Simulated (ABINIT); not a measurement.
## A GW chain in ABINIT: BaO2 (I4/mmm)

Wanted: ground state, empty states, screening and self-energy for BaO2 (I4/mmm).

Main program and level: ABINIT 10.8.3; LDA and many-body steps on it, plane waves.

## Step 1: The structure

It takes space group I4/mmm (No. 139, tetragonal). The conventional cell has a = 3.802 Å, b = 3.802 Å, c = 6.779 Å, α = 90.00°, β = 90.00°, γ = 90.00°. Nearest to Ba lie 10 O at 2.65 to 2.79 Å. Nearest to O lie 1 O at 1.48 Å and 5 Ba at 2.65 to 2.79 Å. Farther neighbours and most contacts between anions are not listed.

Coordinates:

```cif
data_structure
_symmetry_space_group_name_H-M 'P 1'
_symmetry_Int_Tables_number 1
_cell_length_a 4.3259
_cell_length_b 4.3259
_cell_length_c 4.3259
_cell_angle_alpha 127.869
_cell_angle_beta 127.869
_cell_angle_gamma 76.838
_cell_volume 48.98
loop_
_atom_site_label
_atom_site_type_symbol
_atom_site_fract_x
_atom_site_fract_y
_atom_site_fract_z
_atom_site_occupancy
Ba1 Ba 0.00000 0.00000 0.00000 1
O2 O 0.39070 0.39070 0.00000 1
O3 O 0.60930 0.60930 0.00000 1
```

The cell and positions come from the Crystallography Open Database and are kept as given unless a step says otherwise. Spin-orbit coupling is left out unless a step names it.

## Step 2: Ground state

This step: ABINIT 10.8.3; DFT, LDA, plane waves, norm-conserving pseudopotentials.

The ground-state density comes first.

Contents of run.abi:

```
acell 3*1.0 Angstrom
rprim 
  -1.900800000000 1.900800000000 3.389300000000
  1.900800000000 -1.900800000000 3.389300000000
  1.900800000000 1.900800000000 -3.389300000000
ntypat 2
znucl 56 8
natom 3
typat 1 2 2
xred 
  0.000000000000 0.000000000000 0.000000000000
  0.390700000000 0.390700000000 0.000000000000
  0.609300000000 0.609300000000 0.000000000000
pp_dirpath "pseudos"
pseudos "Ba.upf, O.upf"
ecut 36
ngkpt 8 8 8
nshiftk 1
shiftk 0 0 0
kptopt 1
chksymbreak 0
nband 16
occopt 1
tolvrs 1e-10
nstep 60
prtwf 0
optforces 0
optstress 0
indata_prefix "in"
outdata_prefix "out"
tmpdata_prefix "tmp"
```

On the command line:

```bash
> OMP_NUM_THREADS=1 mpirun -n 4 abinit run.abi > log
```

Numbers of over 12 decimals in the logs are rounded to 6 here.

Output:

```text
.Version 10.8.3 of ABINIT. v10.8.2 released Aug 2026.

 Symmetries : space group I4/m m m (#139); Bravais tI (body-center tetrag.)
================================================================================
 Values of the parameters that define the memory need of the present run
     intxc =       0    ionmov =       0      iscf =       7    lmnmax =       6
     lnmax =       6     mgfft =      48  mpssoang =       3    mqgrid =    3001
     natom =       3  nloc_mem =       1    nspden =       1   nspinor =       1
    nsppol =       1      nsym =      16    n1xccc =    2501    ntypat =       2
    occopt =       1   xclevel =       1
-    mband =          16        mffmem =           1         mkmem =          15
       mpw =        3433          nfft =      110592          nkpt =          59
================================================================================
  Rough estimation (10% accuracy) of disk space for files :
================================================================================

--------------------------------------------------------------------------------
------------- Echo of variables that govern the present computation ------------
--------------------------------------------------------------------------------
 -outvars: echo values of preprocessed input variables --------
            acell      1.8897261259E+00  1.8897261259E+00  1.8897261259E+00 Bohr

      chksymbreak           0
             ecut      3.60000000E+01 Hartree
-          fftalg         312

              ixc       -1012
              kpt      0.00000000E+00  0.00000000E+00  0.00000000E+00
                       1.25000000E-01  0.00000000E+00  0.00000000E+00
                       2.50000000E-01  0.00000000E+00  0.00000000E+00
                       3.75000000E-01  0.00000000E+00  0.00000000E+00
                       5.00000000E-01  0.00000000E+00  0.00000000E+00
                       1.25000000E-01  1.25000000E-01  0.00000000E+00
                       2.50000000E-01  1.25000000E-01  0.00000000E+00
                       3.75000000E-01  1.25000000E-01  0.00000000E+00
                       5.00000000E-01  1.25000000E-01  0.00000000E+00
   [... 39 further rows ...]
                       5.00000000E-01  5.00000000E-01  2.50000000E-01
                      -3.75000000E-01  5.00000000E-01  2.50000000E-01
                       outvar_i_n : Printing only first  50 k-points.
         kptrlatt        8    0    0      0    8    0      0    0    8
          kptrlen      5.74718627E+01
P           mkmem          15
            natom           3
            nband          16
            ngfft          48      48      48
             nkpt          59
            nstep          60
             nsym          16
           ntypat           2
              occ      2.000000  2.000000  2.000000  2.000000  2.000000  2.000000
                       2.000000  2.000000  2.000000  2.000000  2.000000  0.000000
                       0.000000  0.000000  0.000000  0.000000
        optforces           0
        optstress           0
            prtwf           0
            rprim     -1.9008000000E+00  1.9008000000E+00  3.3893000000E+00
[...]
spgroup         139

           tolvrs      1.00000000E-10

             xred      0.0000000000E+00  0.0000000000E+00  0.0000000000E+00
[...]
znucl       56.00000    8.00000

================================================================================

 chkinp: Checking input parameters for consistency.

================================================================================
== DATASET  1 ==================================================================
-   mpi_nproc: 4, omp_nthreads: 1 (-1 if OMP is not activated)

--- !DatasetInfo
iteration_state: {dtset: 1, }
dimensions: {natom: 3, nkpt: 59, mband: 16, nsppol: 1, nspinor: 1, nspden: 1, mpw: 3433, }
cutoff_energies: {ecut:  36.0, pawecutdg:  -1.0, }
electrons: {nelect:   2.20000000E+01, charge:   0.00000000E+00, occopt:   1.00000000E+00, tsmear:   1.00000000E-02, }

 Real(R)+Recip(G) space primitive vectors, cartesian coordinates (Bohr,Bohr^-1):
 R(1)= -3.5919914  3.5919914  6.4048488  G(1)=  0.0000000  0.1391986  0.0780659
 R(2)=  3.5919914 -3.5919914  6.4048488  G(2)=  0.1391986  0.0000000  0.0780659
 R(3)=  3.5919914  3.5919914 -6.4048488  G(3)=  0.1391986  0.1391986  0.0000000
 Unit cell volume ucvol=  3.3055174E+02 bohr^3
 Angles (23,13,12)=  1.27868841E+02  1.27868841E+02  7.68375972E+01 degrees

 getcut: wavevector=  0.0000  0.0000  0.0000  ngfft=  48  48  48
         ecut(hartree)=     36.000   => boxcut(ratio)=   2.17452

--- Pseudopotential description ------------------------------------------------
- Ba Generated using ONCVPSP code by D. R. Hamann
- 56.00000  10.00000  180309                  znucl, zion, pspdat
12 -1012 2 -1 1912                            pspcod,pspxc,lmax,lloc,mmax
     nproj     2     2     2
  pspatm : epsatm=   25.95172157
         --- l  ekb(1:nproj) -->
[...]
pspatm: atomic psp has been read  and splines computed

- O Generated using ONCVPSP code by D. R. Hamann
-  8.00000   6.00000  201201                  znucl, zion, pspdat
12 -1012 2 -1 926                             pspcod,pspxc,lmax,lloc,mmax
     nproj     2     2     1
  pspatm : epsatm=    6.27558587
         --- l  ekb(1:nproj) -->
[...]
2   -1.033686
 pspatm: atomic psp has been read  and splines computed

   8.47063653E+02                                ecore*ucvol(ha*bohr**3)
--------------------------------------------------------------------------------

_setup2: Arith. and geom. avg. npw (full set) are    3409.990    3409.980

================================================================================

--- !BeginCycle
iteration_state: {dtset: 1, }
solver: {iscf: 7, nstep: 60, nline: 4, wfoptalg: 0, }
tolerances: {tolvrs: 1.00E-10, }

     iter   Etot(hartree)      deltaE(h)  residm     vres2
 ETOT  1  -61.108690694650    -6.111E+01 8.252E-02 6.088E+02
 ETOT  2  -61.148514691598    -3.982E-02 1.393E-02 5.103E+02
 ETOT  3  -61.234685595930    -8.617E-02 6.089E-03 2.114E+01
 ETOT  4  -61.237090628793    -2.405E-03 1.821E-03 1.168E+00
 ETOT  5  -61.237237173486    -1.465E-04 1.245E-03 1.704E-03
 ETOT  6  -61.237237475734    -3.022E-07 1.153E-03 6.838E-05
 ETOT  7  -61.237237480333    -4.599E-09 5.825E-04 1.272E-06
 ETOT  8  -61.237237480389    -5.656E-11 2.942E-04 1.386E-08
 ETOT  9  -61.237237480390    -4.832E-13 1.029E-04 9.393E-10
 ETOT 10  -61.237237480388     1.592E-12 1.299E-04 1.534E-11

 At SCF step   10       vres2   =  1.53E-11 < tolvrs=  1.00E-10 =>converged.

--- !ResultsGS
iteration_state: {dtset: 1, }
comment   : Summary of ground state results
lattice_vectors:
- [ -3.5919914,   3.5919914,   6.4048488, ]
- [  3.5919914,  -3.5919914,   6.4048488, ]
- [  3.5919914,   3.5919914,  -6.4048488, ]
lattice_lengths: [   8.17477,    8.17477,    8.17477, ]
lattice_angles: [127.869, 127.869,  76.838, ] # degrees, (23, 13, 12)
lattice_volume:   3.3055174E+02
convergence: {deltae:  1.592E-12, res2:  1.534E-11, residm:  1.299E-04, diffor:  0.000E+00, }
etotal    :  -6.12372375E+01
entropy   :   0.00000000E+00
fermie    :   1.96558163E-01
cartesian_stress_tensor: null
pressure_GPa: null
xred      :
- [  0.0000E+00,   0.0000E+00,   0.0000E+00, Ba]
- [  3.9070E-01,   3.9070E-01,   1.9288E-18,  O]
- [  6.0930E-01,   6.0930E-01,   3.0080E-18,  O]
cartesian_forces: null
force_length_stats: {min: null, max: null, mean: null, }

 Integrated electronic density in atomic spheres:
 ------------------------------------------------
 Atom  Sphere_radius  Integrated_density
[...]
2        2.00000          6.23957503
    3        2.00000          6.23957503
================================================================================

 ----iterations are completed or convergence reached----

 Mean square residual over all n,k,spin=   45.679E-08; max=  12.991E-05
 reduced coordinates (array xred) for    3 atoms
       0.000000000000      0.000000000000      0.000000000000
       0.390700000000      0.390700000000      0.000000000000
       0.609300000000      0.609300000000      0.000000000000
 rms dE/dt=  0.0000E+00; max dE/dt=  0.0000E+00; dE/dt below (all hartree)
    1       0.000000000000      0.000000000000      0.000000000000
    2       0.000000000000      0.000000000000      0.000000000000
    3       0.000000000000      0.000000000000      0.000000000000

 cartesian coordinates (angstrom) at end:
    1      0.000000     0.000000     0.000000
    2     -0.000000     0.000000     2.648399
    3     -0.000000     0.000000     4.130201
 length scales=  1.889726125908  1.889726125908  1.889726125908 bohr
              =  1.000000000000  1.000000000000  1.000000000000 angstroms
 prteigrs : about to open file out_EIG
 Fermi (or HOMO) energy (hartree) =   0.19656   Average Vxc (hartree)=  -0.39445
 Eigenvalues (hartree) for nkpt=  59  k points:
 kpt#   1, nband= 16, wtk=  0.00195, kpt=  0.0000  0.0000  0.0000 (reduced coord)
  -0.76813   -0.55559   -0.31823   -0.20323   -0.20320   -0.20320   -0.04007    0.06688
   0.06688    0.15235    0.15235    0.31376    0.35976    0.37786    0.46132    0.46376
 prteigrs : prtvol=0 or 1, do not print more k-points.

--- !EnergyTerms
iteration_state     : {dtset: 1, }
comment             : Components of total free energy in Hartree
kinetic             :  2.83614896951190E+01
hartree             :  1.23385834815488E+01
xc                  : -1.48899180465248E+01
Ewald energy        : -4.73571311434164E+01
psp_core            :  2.56257506019784E+00
local_psp           : -4.06444487143505E+01
non_local_psp       : -1.60838781296223E+00
total_energy        : -6.12372374803882E+01
total_energy_eV     : -1.66635012171571E+03
band_energy         : -3.72356379316837E+00

== END DATASET(S) ==============================================================
================================================================================

 -outvars: echo values of variables after computation  --------
           etotal     -6.1237237480E+01
            nband          16
             nkpt          59
          spgroup         139
 [... the other variables as echoed above ...]

 Calculation completed.
```

Elapsed: 86 s, on 4 MPI ranks of Intel Xeon Platinum 8259CL at 2.50GHz (Skylake/Cascade Lake), shared host; peak memory 0.41 GiB; 5.7 min of CPU time.

This step gave:

```
total energy               : -1666.3501 eV
gap                        : 1.995 eV
k of the valence top       : 0.5, 0.5, 0.5
k of the conduction bottom : 0.5, 0.5, 0.5
least direct gap           : 1.995 eV
```

The gap is direct, at (0.500, 0.500, 0.500).

(Part 1 of 3 ends here.)

[Paths, hosts, dates, memory and timing lines, banners, echoed tables and standing remarks are left out of the program output.]

[Logs are printed without paths, hosts, clocks, repeated set-up lines and the standing remarks that a program may print on its own settings, such as how far it seeks lower states.]

[Runs of the session that timed out or met a known fault of the program may be left out.]

[Hosts, paths, dates, database ids (printed as entryN), source tags and the programs' standing remarks are cut or masked in the printed files.]

[G0W0 gaps are taken among the corrected bands and points alone; a level outside them can change the order at an edge.]

[Where the unnamed code stands beside ABINIT at settings called matched, ABINIT's density can come from a denser mesh and the files from another edition; pairs whose starting gaps differed by over 0.03 eV were left out, so agreement reads better than it is.]
